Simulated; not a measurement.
## AlAu (Pm-3m): phonons up a ladder of methods

Aim: how much do the phonons of AlAu (Pm-3m) hang on the functional and the potentials, and what does each cost?

Method: DFT PBEsol, scalar-relativistic, plane waves, PAW, in the first sound run; inputs show where later runs differ.

**1. Starting point**

It takes space group Pm-3m (No. 221, cubic). Conventional cell: a = 3.224 Å, b = 3.224 Å, c = 3.224 Å, α = 90.00°, β = 90.00°, γ = 90.00°. Al has 8 Au at 2.79 Å nearest. Nearest to Au lie 8 Al at 2.79 Å. Farther neighbours are not listed.

**2. Relaxation**

Harmonic phonons are second derivatives at a point where the forces vanish, and they are wanted at zero stress, so atoms and cell are relaxed first.

The input, input.yaml:

```yaml
crystal:
  lattice:
    - [3.223942, 0.0, 0.0]
    - [0.0, 3.223942, 0.0]
    - [0.0, 0.0, 3.223942]
  atoms:
    - { symbol: Al, position: [0.0, 0.0, 0.0] }
    - { symbol: Au, position: [0.5, 0.5, 0.5] }
kpoints:
  mp_grid: { grid: [12, 12, 12] }
hamiltonian:
  xc: pbesol
scf:
  occupations: { method: gaussian, width: 0.1 }
output:
  forces: true
  stress: true
  eigenvalues: true
  write_density: true
  write_potential: true
  elf: true
  volumetric_format: npy
relax:
  adjacent_minimum: "off"
  f_tol: 0.005
  max_steps: 80
  cell: { stress_tol: 0.05 }
```

On the command line:

```console
$ dft run input.yaml --threads 4 --pin off --max-ram 7168MiB --backend cpu --events-out ev --progress --plain --runs-dir out
```

Numbers of over 12 decimals in the logs are rounded to 6 here.

Log:

```text
Engine: dft, aarch64-unknown-linux-gnu
Pseudopotentials: kind: paw
Pseudopotential: Al, paw, valence charge 3, recommended cutoff 420 eV (normal), Al.paw
Pseudopotential: Au, paw, valence charge 19, recommended cutoff 420 eV (normal), Au.paw
Functional definition: PBEsol
  exchange = pbesol_x
  correlation = pbesol_c
Crystal: 2 atoms, lattice volume = 33.509 Å³
Basis set: ecut = 420 eV, 691 PW (Γ), exchange–correlation on 48×48×48 points (8 copies of the dense FFT grid, shifted against one another)
Bands: 15, of which v1, the nominal top of the filled ones, is band 11 counted from 1 (10 counted from 0)
Symmetry: 48 space group operations
Space group: Pm-3m (ITA 221), of the structure as read, at distance tolerance 3.2e-5 Å
k-points: 84 of 1728
Non-local potential: Al, projectors of the file, l = 0: 2, l = 1: 2, l = 2: 1
Non-local potential: Au, projectors of the file, l = 0: 3, l = 1: 2, l = 2: 2, l = 3: 1
PAW form: soft (Blöchl's): semilocal exchange-correlation on the pseudo side does not see the compensation charge
PAW frozen core: Al, regenerated for the run's functional, and the local potential with it (the file was generated under x = pbe(κ = 0.804, μ = 0.219515), c = pbe(β = 0.066725))
PAW frozen core: Au, regenerated for the run's functional, and the local potential with it (the file was generated under x = pbe(κ = 0.804, μ = 0.219515), c = pbe(β = 0.066725))
PAW one-centre angular grid: Al, 110 points (default); XC on 64 Gauss nodes
PAW one-centre angular grid: Au, 590 points (default); XC on 64 Gauss nodes
Initial density: superposition of atomic densities (neutral atoms: chi_scale 0, normalization atom), corrected by the library's trained network
Initial wavefunctions: pseudopotential atomic-orbital guess
Functional: x = pbesol(κ = 0.804, μ = 0.123457), c = pbesol(β = 0.046)
SCF iter   1: F=—  HF=-13532.196864 eV  |F-HF|=—  |Δ(HF+E_count)|=         —  Δρ=4.09e-3  dr2=6.13e-3  ethr=1.77e-3  ⟨swp⟩=4.6  Hψ=5843  notcnv=0
preconditioner: auto → none  [metal: Δε(μ)=0.031 eV  Ē_g=10.073 eV  σ=0.100 eV  W_gap=0.17  n_scr=6 (ndim 8)  ℏωp=24.0 eV  f_vac=0.000  D(μ)=0.80/eV (n_scr^D=6)  sad-step TF]
SCF iter   2: F=—  HF=-13532.196061 eV  |F-HF|=—  |Δ(HF+E_count)|=   8.03e-4  Δρ=2.51e-3  dr2=2.49e-3  ethr=2.79e-5  ⟨swp⟩=1.1  Hψ=1942  notcnv=0
SCF iter   3: F=—  HF=-13532.195248 eV  |F-HF|=—  |Δ(HF+E_count)|=   8.14e-4  Δρ=4.52e-4  dr2=8.19e-5  ethr=1.13e-5  ⟨swp⟩=2.3  Hψ=1742  notcnv=0
SCF iter   4: F=—  HF=-13532.195222 eV  |F-HF|=—  |Δ(HF+E_count)|=   2.57e-5  Δρ=3.69e-4  dr2=6.06e-5  ethr=3.72e-7  ⟨swp⟩=2.1  Hψ=2079  notcnv=0
SCF iter   5: F=—  HF=-13532.195206 eV  |F-HF|=—  |Δ(HF+E_count)|=   1.59e-5  Δρ=6.99e-5  dr2=2.14e-6  ethr=2.75e-7  ⟨swp⟩=2.6  Hψ=1805  notcnv=0
SCF iter   6: F=-13532.195206 eV  HF=-13532.195206 eV  |F-HF|=2.13e-8  |Δ(HF+E_count)|=   4.95e-7  Δρ=8.26e-6  dr2=2.72e-8  ethr=4.55e-10  ⟨swp⟩=6.4  Hψ=7623  notcnv=0
SCF 1 converged in 6 iterations: F = -13532.195206 eV  dr2 = 2.72e-8
  greatest PAW one-centre occupation: 1.001 electrons in one spin orbital (limit 2), on the Au atom at site 1 (counted from 0), in its partial waves of l = 0
relax step   1: F+E_penalty+E_count = -13532.19520552 eV  Δ(F+E_penalty+E_count) = +0.000e0 eV  max|allowed force component| = 4.753e-29 eV/Å  Δτ_max = 0.0000 Å  P = -5.189 GPa  Ω = 33.509 Å³  (6 SCF iters, dr2 threshold 1.00e-7 eV, accepted)
Crystal: 2 atoms, lattice volume = 30.825 Å³
Basis set: ecut = 420 eV, 619 PW (Γ), exchange–correlation on 48×48×48 points (8 copies of the dense FFT grid, shifted against one another)
Initial density: handed on by an earlier stage of this run
Initial wavefunctions: those handed on with the density
iter 1 solved again at ethr=2.27e-4 eV; its pass at ethr=3.10e-3 eV (dr2=4.99e-2 eV) is discarded
SCF iter   1: F=—  HF=-13532.216899 eV  |F-HF|=—  |Δ(HF+E_count)|=         —  Δρ=1.06e-2  dr2=5.04e-2  ethr=2.27e-4  ⟨swp⟩=1.0  Hψ=7742  notcnv=0
preconditioner: auto → none  [metal: Δε(μ)=0.036 eV  Ē_g=10.577 eV  σ=0.100 eV  W_gap=0.20  n_scr=6 (ndim 8)  ℏωp=25.0 eV  f_vac=0.000  D(μ)=0.47/eV (n_scr^D=0)]
SCF iter   2: F=—  HF=-13532.206611 eV  |F-HF|=—  |Δ(HF+E_count)|=   1.03e-2  Δρ=7.35e-3  dr2=1.63e-2  ethr=2.27e-4  ⟨swp⟩=2.0  Hψ=2158  notcnv=0
SCF iter   3: F=—  HF=-13532.201901 eV  |F-HF|=—  |Δ(HF+E_count)|=   4.71e-3  Δρ=2.02e-3  dr2=5.63e-4  ethr=7.43e-5  ⟨swp⟩=2.5  Hψ=2401  notcnv=0
SCF iter   4: F=—  HF=-13532.201634 eV  |F-HF|=—  |Δ(HF+E_count)|=   2.67e-4  Δρ=2.03e-4  dr2=4.68e-6  ethr=2.56e-6  ⟨swp⟩=2.8  Hψ=2124  notcnv=0  defer=1
SCF iter   5: F=—  HF=-13532.201603 eV  |F-HF|=—  |Δ(HF+E_count)|=   3.06e-5  Δρ=3.17e-5  dr2=1.39e-7  ethr=9.09e-10  ⟨swp⟩=7.1  Hψ=8583  notcnv=0
SCF iter   6: F=-13532.201603 eV  HF=-13532.201603 eV  |F-HF|=3.09e-11  |Δ(HF+E_count)|=   1.65e-8  Δρ=2.43e-6  dr2=6.05e-10  ethr=6.31e-10  ⟨swp⟩=5.3  Hψ=7192  notcnv=0
SCF 2 converged in 6 iterations: F = -13532.201603 eV  dr2 = 6.05e-10
relax step   2: F+E_penalty+E_count = -13532.20160338 eV  Δ(F+E_penalty+E_count) = -6.398e-3 eV  max|allowed force component| = 2.087e-30 eV/Å  Δτ_max = 0.0000 Å  P = +5.598 GPa  Ω = 30.825 Å³  energy of the carried Pulay correction = +8.545e-4 eV  (6 SCF iters, dr2 threshold 2.00e-7 eV, accepted)
Crystal: 2 atoms, lattice volume = 32.162 Å³
iter 1 solved again at ethr=5.98e-5 eV; its pass at ethr=3.10e-3 eV (dr2=1.31e-2 eV) is discarded
SCF iter   1: F=—  HF=-13532.225356 eV  |F-HF|=—  |Δ(HF+E_count)|=         —  Δρ=5.43e-3  dr2=1.44e-2  ethr=5.98e-5  ⟨swp⟩=1.0  Hψ=7685  notcnv=0
preconditioner: auto → none  [metal: Δε(μ)=0.056 eV  Ē_g=10.420 eV  σ=0.100 eV  W_gap=0.30  n_scr=6 (ndim 8)  ℏωp=24.5 eV  f_vac=0.000  D(μ)=0.54/eV (n_scr^D=0)]
SCF iter   2: F=—  HF=-13532.222440 eV  |F-HF|=—  |Δ(HF+E_count)|=   2.92e-3  Δρ=3.94e-3  dr2=5.02e-3  ethr=5.98e-5  ⟨swp⟩=2.0  Hψ=1979  notcnv=0
SCF iter   3: F=—  HF=-13532.221064 eV  |F-HF|=—  |Δ(HF+E_count)|=   1.38e-3  Δρ=1.05e-3  dr2=1.71e-4  ethr=2.28e-5  ⟨swp⟩=2.1  Hψ=1874  notcnv=0
SCF iter   4: F=—  HF=-13532.220953 eV  |F-HF|=—  |Δ(HF+E_count)|=   1.12e-4  Δρ=1.19e-4  dr2=1.88e-6  ethr=7.77e-7  ⟨swp⟩=2.5  Hψ=1932  notcnv=0
SCF iter   5: F=-13532.220952 eV  HF=-13532.220952 eV  |F-HF|=5.75e-10  |Δ(HF+E_count)|=   5.13e-7  Δρ=1.06e-5  dr2=8.81e-9  ethr=9.09e-10  ⟨swp⟩=9.1  Hψ=8562  notcnv=0
SCF 3 converged in 5 iterations: F = -13532.220952 eV  dr2 = 8.81e-9
relax step   3: F+E_penalty+E_count = -13532.22095225 eV  Δ(F+E_penalty+E_count) = -1.935e-2 eV  max|allowed force component| = 2.638e-30 eV/Å  Δτ_max = 0.0000 Å  P = -0.580 GPa  Ω = 32.162 Å³  energy of the carried Pulay correction = +4.202e-4 eV  (5 SCF iters, dr2 threshold 2.00e-7 eV, accepted)
[...]
relax step   4: F+E_penalty+E_count = -13532.22125644 eV  Δ(F+E_penalty+E_count) = -3.042e-4 eV  max|allowed force component| = 1.670e-29 eV/Å  Δτ_max = 0.0000 Å  P = -0.004 GPa  Ω = 32.020 Å³  energy of the carried Pulay correction = +4.653e-4 eV  (4 SCF iters, dr2 threshold 2.00e-7 eV, accepted)
Initial wavefunctions: pseudopotential atomic-orbital guess (no wavefunctions were taken with the density)
iter 1 solved again at ethr=4.38e-9 eV; its pass at ethr=3.10e-3 eV (dr2=9.63e-7 eV) is discarded
SCF iter   1: F=—  HF=-13532.220854 eV  |F-HF|=—  |Δ(HF+E_count)|=         —  Δρ=7.81e-5  dr2=3.42e-7  ethr=4.38e-9  ⟨swp⟩=4.0  Hψ=10107  notcnv=0
preconditioner: auto → none  [metal: Δε(μ)=0.050 eV  Ē_g=10.389 eV  σ=0.100 eV  W_gap=0.28  n_scr=6 (ndim 8)  ℏωp=24.6 eV  f_vac=0.000  D(μ)=0.54/eV (n_scr^D=0)]
SCF iter   2: F=—  HF=-13532.220841 eV  |F-HF|=—  |Δ(HF+E_count)|=   1.31e-5  Δρ=3.61e-5  dr2=8.38e-8  ethr=1.55e-9  ⟨swp⟩=2.3  Hψ=2125  notcnv=0
SCF iter   3: F=—  HF=-13532.220841 eV  |F-HF|=—  |Δ(HF+E_count)|=   4.94e-8  Δρ=1.46e-5  dr2=6.45e-8  ethr=3.81e-10  ⟨swp⟩=2.0  Hψ=1816  notcnv=0
SCF iter   4: F=—  HF=-13532.220841 eV  |F-HF|=—  |Δ(HF+E_count)|=   1.30e-8  Δρ=2.72e-6  dr2=3.99e-10  ethr=2.93e-10  ⟨swp⟩=2.2  Hψ=1852  notcnv=0
SCF iter   5: F=-13532.220841 eV  HF=-13532.220841 eV  |F-HF|=2.00e-11  |Δ(HF+E_count)|=  7.82e-10  Δρ=2.44e-7  dr2=1.95e-11  ethr=1.00e-12  ⟨swp⟩=4.0  Hψ=6148  notcnv=0
SCF 5 converged in 5 iterations: F = -13532.220841 eV  dr2 = 1.95e-11
relax step   5: F+E_penalty+E_count = -13532.22084106 eV  Δ(F+E_penalty+E_count) = +4.154e-4 eV  max|allowed force component| = 3.432e-29 eV/Å  Δτ_max = 0.0000 Å  P = -0.014 GPa  Ω = 32.020 Å³  stress off target by 1.35e-2 GPa  SCF on the basis re-selected at this cell (its energy is not comparable with the rows above)  (5 SCF iters)
basis re-selected at this cell: Δ(F+E_penalty+E_count) = +4.154e-4 eV, ΔP = -0.009 GPa vs the last step (what re-selecting the basis moved, of the pressure what is left beyond the Pulay correction that the steps carried, after the strain that the cell walked since its last selection, with what the two solves' SCF thresholds leave and, on support functions, any second-order correction that the steps lacked; it is no m [...]
SCF converged after 5 iterations
Free energy (F): -13532.220841 eV
Harris-Foulkes:  -13532.220841 eV  (|F-HF|=2.00e-11)
Internal energy: -13532.218155 eV  (E = F + TS)
E sigma→0 (E₀):  -13532.219498 eV
Entropy (-TS):   -0.002686 eV (-1.343 meV/atom)
Fermi energy:    16.046616 eV
--- Per-component energies (eV) ---
  E_band       = -290.175122
  E_kinetic    = 629.081812
  E_local      = -2411.533419  (includes V_loc(G=0)·N_el)
  E_nonlocal   = 84.245502
  E_hartree    = 1039.872885
  E_xc         = -267.691484
  E_vxc        = -306.108345  (∫ρ·V_xc dr)
  E_paw        = -10019.011496  (= ΣΔE_a)
  E_vpaw       = -365.607932  (= ΣTr[D̂ρ^β])
  E_aug_tail   = 0.001354  (compensation charges beyond the density's cutoff)
  E_ewald      = -2587.511928
  E_core_change = 0.328618  (= ΣΔE_core)
  E_smearing   = -0.002686  (= −TS)
  E_closure    = -0.000000  (closes the sum)
  Σ components = -13532.220841   (vs F -13532.220841, Δ=0.00e0)
--- Forces (eV/Å), atoms counted from 1 ---
  atom   1  Al    -0.00000000     0.00000000    -0.00000000
  atom   2  Au     0.00000000    -0.00000000     0.00000000
  max |Σ_I F_I| component: 6.60e-29 eV/Å
--- Stress (GPa, compression-positive) ---
       -0.013528       0.000000       0.000000
        0.000000      -0.013528      -0.000000
        0.000000      -0.000000      -0.013528
  P = ⅓ Tr σ = -0.0135 GPa (-0.135 kbar)
--- Band table (eV; the first three rows and the last of 84) ---
  k-point 0: bands = [... 7 lower, 11.1676, 11.1676, 11.1676, 18.8526, 18.8526, 18.8526, 23.1688, 23.4777]
  k-point 1: bands = [... 7 lower, 11.0908, 11.0908, 11.1758, 17.9825, 19.0378, 19.0378, 23.3424, 23.3490]
  k-point 2: bands = [... 7 lower, 10.8926, 10.8926, 11.1983, 16.3914, 19.5608, 19.5608, 22.9829, 23.5221]
  k-point 83: bands = [... 7 lower, 12.1241, 12.1241, 15.7020, 16.7953, 16.7953, 16.7953, 18.3471, 19.7859]
--- Relaxed structure (4 steps of the walk, 4 accepted, 1 SCFs on fresh bases) ---
  F+E_penalty+E_count = -13532.22084106 eV   max|allowed force component| = 3.432e-29 eV/Å   (the final SCF, on the basis selected at the relaxed cell)
  cell:  # Å, volume = 32.0204 Å³
    - [3.175478, 0, 0]
    - [0, 3.175478, 0.0]
    - [0, 0.0, 3.175478]
  atoms:
    - { symbol: Al, position: [0, 0, 0] }
    - { symbol: Au, position: [0.500000, 0.500000, 0.500000] }
```

Elapsed: 4.5 s, on 4 threads of Arm Neoverse V1, shared host; peak memory 0.35 GiB; 15 s of CPU time.

Relaxation path:

```
step  energy less that of the first step (eV)  largest force component (eV/Å)  pressure (GPa)  volume (Å³)
   1                                   0.0000                          0.0000           -5.19        33.51
   2                                  -0.0064                          0.0000            5.60        30.83
   3                                  -0.0257                          0.0000           -0.58        32.16
   4                                  -0.0261                          0.0000            0.00        32.02
  5*                                  -0.0256                          0.0000           -0.01        32.02
```

Relaxation steps marked * repeat the geometry before them on a plane-wave basis chosen anew for their cell, so energy and pressure can jump there.

Forces are held to the 48 operations that the run works with; a distortion that breaks them can't arise in this run.

```
conventional cell, symmetrised  before  after  change
                         a (Å)   3.224  3.175  -1.5 %
                         b (Å)   3.224  3.175  -1.5 %
                         c (Å)   3.224  3.175  -1.5 %
              volume (Å³/atom)   16.75  16.01  -4.4 %
```

Final coordinates:

```cif
data_structure
_symmetry_space_group_name_H-M 'P 1'
_symmetry_Int_Tables_number 1
_cell_length_a 3.1755
_cell_length_b 3.1755
_cell_length_c 3.1755
_cell_angle_alpha 90.000
_cell_angle_beta 90.000
_cell_angle_gamma 90.000
_cell_volume 32.02
loop_
_atom_site_label
_atom_site_type_symbol
_atom_site_fract_x
_atom_site_fract_y
_atom_site_fract_z
_atom_site_occupancy
Al1 Al 0.00000 0.00000 0.00000 1
Au2 Au 0.50000 0.50000 0.50000 1
```

This step gave:

- pressure: -0.01353 GPa
- volume per atom: 16.01 Å³
- gap on the k-mesh: 0 eV

Valence density in the ac plane at fractional y = 0.000, with atoms of Al within 0.2 Å of it. It is the smooth field of the valence electrons, not physical close to the nuclei.

Ten even steps from '_' (0.05 e/Å³) to '@' (0.22 e/Å³):
```
____..==**##****++****##**==..__
__..--**%%%%##******##%%%%**--..
--==**%%%%%%##******##%%%%%%**==
****%%%%%%%%##########%%%%%%%%**
####%%%%%%%%%%######%%%%%%%%%%##
****######%%%%%%%%%%%%%%######**
++******####%%@@@@@@%%####******
++++****####%%@@@@@@%%####****++
++******####%%@@@@@@%%####******
****######%%%%%%%%%%%%%%######**
####%%%%%%%%%%######%%%%%%%%%%##
****%%%%%%%%##########%%%%%%%%**
--==**%%%%%%##******##%%%%%%**==
__..--**%%%%##******##%%%%**--..
____..==**##****++****##**==..__
______--**##**++++++**##**--____
```
Columns run along a (3.2 Å), rows up along c (3.2 Å). Atoms in or near the plane, at fractional coordinates: Al at (0.00, 0.00).

Electrostatic potential energy in the ac plane at fractional y = 0.000, with atoms of Al within 0.2 Å of it. With pseudopotentials it is smooth inside the atoms' cores, unlike the true potential.

Ten even steps from '0' (-4 eV) to '9' (17 eV):
```
6520158999851025
3200268999862002
0001578999875100
0125789999987521
5567899999998765
7888999999999888
9999999999999999
9999999999999999
9999999999999999
7888999999999888
5567899999998765
0125789999987521
0001578999875100
3200268999862002
6520158999851025
7630057999750036
```
Columns run along a (3.2 Å; values clipped at the 3rd and 97th percentile), rows up along c (3.2 Å). Atoms in or near the plane, at fractional coordinates: Al at (0.00, 0.00).

ELF in the ac plane at fractional y = 0.000, with atoms of Al within 0.2 Å of it. It is the smooth field of the valence electrons, not physical close to the nuclei.

Ten even steps from '_' (0.01) to '@' (0.47):
```
::..__..**%%##******##%%**..__..
____..==%%@@%%******%%@@%%==..__
....==%%@@@@##******##@@@@%%==..
++**%%@@@@%%##++++++##%%@@@@%%**
%%%%@@@@%%##++++==++++##%%@@@@%%
####%%####++++======++++####%%##
********++++====--====++++******
********++====------====++******
********++++====--====++++******
####%%####++++======++++####%%##
%%%%@@@@%%##++++==++++##%%@@@@%%
++**%%@@@@%%##++++++##%%@@@@%%**
....==%%@@@@##******##@@@@%%==..
____..==%%@@%%******%%@@%%==..__
::..__..**%%##******##%%**..__..
==::__..++%%##******##%%++..__::
```
Columns run along a (3.2 Å), rows up along c (3.2 Å). Atoms in or near the plane, at fractional coordinates: Al at (0.00, 0.00).

In this step the volume went from 16.75 to 16.01 Å³/atom.

**3. Tight relaxation**

Phonons need a cell at rest on their own settings, so the relaxation is repeated with tight tolerances on forces and stress, using the mesh and the filling of the phonon run that follows.

The input, input.yaml:

```yaml
crystal:
  lattice:
    - [3.1754780126, 0.0, 0.0]
    - [0.0, 3.1754780126, 0.0]
    - [0.0, 0.0, 3.1754780126]
  atoms:
    - { symbol: Al, position: [0.0, 0.0, 0.0] }
    - { symbol: Au, position: [0.5, 0.5, 0.5] }
kpoints:
  mp_grid: { grid: [12, 12, 12] }
hamiltonian:
  xc: pbesol
scf:
  occupations: { method: methfessel_paxton, width: 0.15 }
output:
  forces: true
  stress: true
  eigenvalues: true
relax:
  adjacent_minimum: "off"
  f_tol: 0.001
  max_steps: 60
  cell: { stress_tol: 0.01 }
```

Log:

```text
[...]
Crystal: 2 atoms, lattice volume = 32.020 Å³
Basis set: ecut = 420 eV, 619 PW (Γ), exchange–correlation on 48×48×48 points (8 copies of the dense FFT grid, shifted against one another)
Bands: 15, of which v1, the nominal top of the filled ones, is band 11 counted from 1 (10 counted from 0)
Symmetry: 48 space group operations
[...]
k-points: 84 of 1728
[...]
k-point 83: bands = [... 7 lower, 12.1336, 12.1336, 15.7127, 16.8041, 16.8041, 16.8041, 18.3597, 19.7976]
--- Relaxed structure (3 steps of the walk, 3 accepted, 1 SCFs on fresh bases) ---
[...]
cell:  # Å, volume = 32.0052 Å³
    - [3.174973, 0, 0.0]
    - [0, 3.174973, 0]
    - [0.0, 0, 3.174973]
  atoms:
    - { symbol: Al, position: [0, 0, 0] }
    - { symbol: Au, position: [0.5, 0.5, 0.5] }
[key lines of the parts left out:]
SCF converged after 6 iterations
Free energy (F): -13532.219374 eV
Fermi energy:    16.054756 eV
P = ⅓ Tr σ = -0.0001 GPa (-0.001 kbar)
```

Elapsed: 3.9 s, on 4 threads; peak memory 0.34 GiB.

Little changed from the start: no atom moved by 0.005 Å and no cell edge by 0.1 %.

Numbers from this step:

| Property | Result |
| --- | --- |
| pressure | -1.46e-4 GPa |
| volume per atom | 16.00 Å³ |

The forces vanish by symmetry and the pressure is 0.000 GPa, within the tolerances set. The cell now holds 16.00 Å³/atom.

(Part 1 of 3 ends here.)

[Logs are printed without paths, hosts, clocks, repeated set-up lines and the standing remarks that a program may print on its own settings, such as how far it seeks lower states.]

[Hosts, paths, dates, database ids (printed as entryN), source tags and the programs' standing remarks are cut or masked in the printed files.]
